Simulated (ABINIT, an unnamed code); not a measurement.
## Tb: heat capacity C_V against temperature, fitted and tested on a withheld row

System: Tb, 2 Tb in the cell, space group P6_3/mmc. Cell as run: a = 3.619, b = 3.619, c = 5.682 Å, angles 90.0, 90.0, 120.0°, 2 atoms.

Method: DFT PBE, scalar-relativistic, plane waves, PseudoDojo norm-conserving, 4f in core pseudopotentials (ABINIT 10.8.3). Settings shared by all rows: cutoff 21 Ha, 12×12×6 k-mesh, nonlocal form Legendre, Gaussian occupations, smearing width 0.01 Ha, 4×4×2 q-mesh, DOS mesh 14×14×8. The files freeze the 4f shell of Tb into the core, so its moment is left out. The base run prints -0.63 GPa, mostly the error of a finite basis; the relaxation, with a smoothed and higher cutoff, had brought the cell to rest. These are harmonic frequencies at zero temperature: anharmonic shifts and linewidths and thermal expansion are left out. Spin-orbit coupling is left out, which can matter for the heavy elements here. The 4f electrons are frozen in the core as for a trivalent ion, so their moments and any magnetic order are left out. Electron-phonon sums were run after this but are left out, since no second program bore their λ out within 30 %; a λ that a log prints is not taken as a result. The cutoff lies under the value recommended for these files.

Harmonic thermodynamic functions per atom, summed over the density of states scaled to three modes an atom; melting is ignored.

Computed values, one withheld:

```csv
temperature (K),heat capacity C_V (J/mol-atom/K)
0,0.00
50,17.02
100,22.52
200,?
300,24.66
400,24.78
500,24.84
600,24.87
700,24.89
800,24.90
900,24.91
1000,24.92
```

What heat capacity C_V should the row at temperature = 200 K hold? Fit a suitable law to the other rows.

**Law.** At high temperature the harmonic heat capacity approaches 3R as C_V = 3R (1 − Θ²/20T² + b/T⁴), a parabola in 1/T², with Θ the second-moment Debye temperature. Only rows above 0.85 × 3R are used. In symbols, C_V = c0 + c1 w + c2 w², w = 10⁴/T², with heat capacity C_V in J/mol-atom/K.

**Fit.** Least squares on 9 rows gives c0 = 24.9421, c1 = -2.5673 and c2 = 0.14521.

```csv
temperature (K),w,computed,fit,computed − fit
100,1,22.52,22.520,0.000
300,0.11111,24.66,24.659,0.001
400,0.0625,24.78,24.782,-0.002
500,0.04,24.84,24.840,0.000
600,0.027778,24.87,24.871,-0.001
700,0.020408,24.89,24.890,0.000
800,0.015625,24.90,24.902,-0.002
900,0.012346,24.91,24.910,0.000
1000,0.01,24.92,24.916,0.004
```

The intercept, 24.94, stands against 3R = 24.94 J/(mol K). From the linear term, Θ = √(−20 × 10⁴ c1 / c0) = 143 K.

**Prediction.** At temperature = 200 K, w = 0.25, so the law predicts 24.309 J/mol-atom/K. The computed value is 24.30 J/mol-atom/K, 0.009 below the prediction (under 0.1 % of it). The row lies between fitted rows, so this is an interpolation. The miss is 5.6 times the rms residual of the fit, 0.002.

Wall times in the study that this comes from, which may hold more runs than are used here (ABINIT, PBE, Tb, 2 atoms, k-mesh 12×12×6, cutoff 21 Ha), on shared hosts:

| run | q-mesh | hardware | wall time |
| --- | --- | --- | --- |
| single point | – | 16 MPI ranks of Arm Neoverse V1 | 8.9 s |
| phonons by linear response | 4×4×2 | 16 MPI ranks of Arm Neoverse V1 | 19 min |
| phonon density of states | 4×4×2 | 1 thread of Arm Neoverse V1 | 0.56 s |

Each time is that of one step. Some steps read the files of earlier runs, which need not all be listed here.

[Host names and launcher messages were left out of these logs when they were recorded.]

[Logs are printed without paths, hosts, clocks, repeated set-up lines and the standing remarks that a program may print on its own settings, such as how far it seeks lower states.]

[Hosts, paths, dates, database ids (printed as entryN), source tags and the programs' standing remarks are cut or masked in the printed files.]
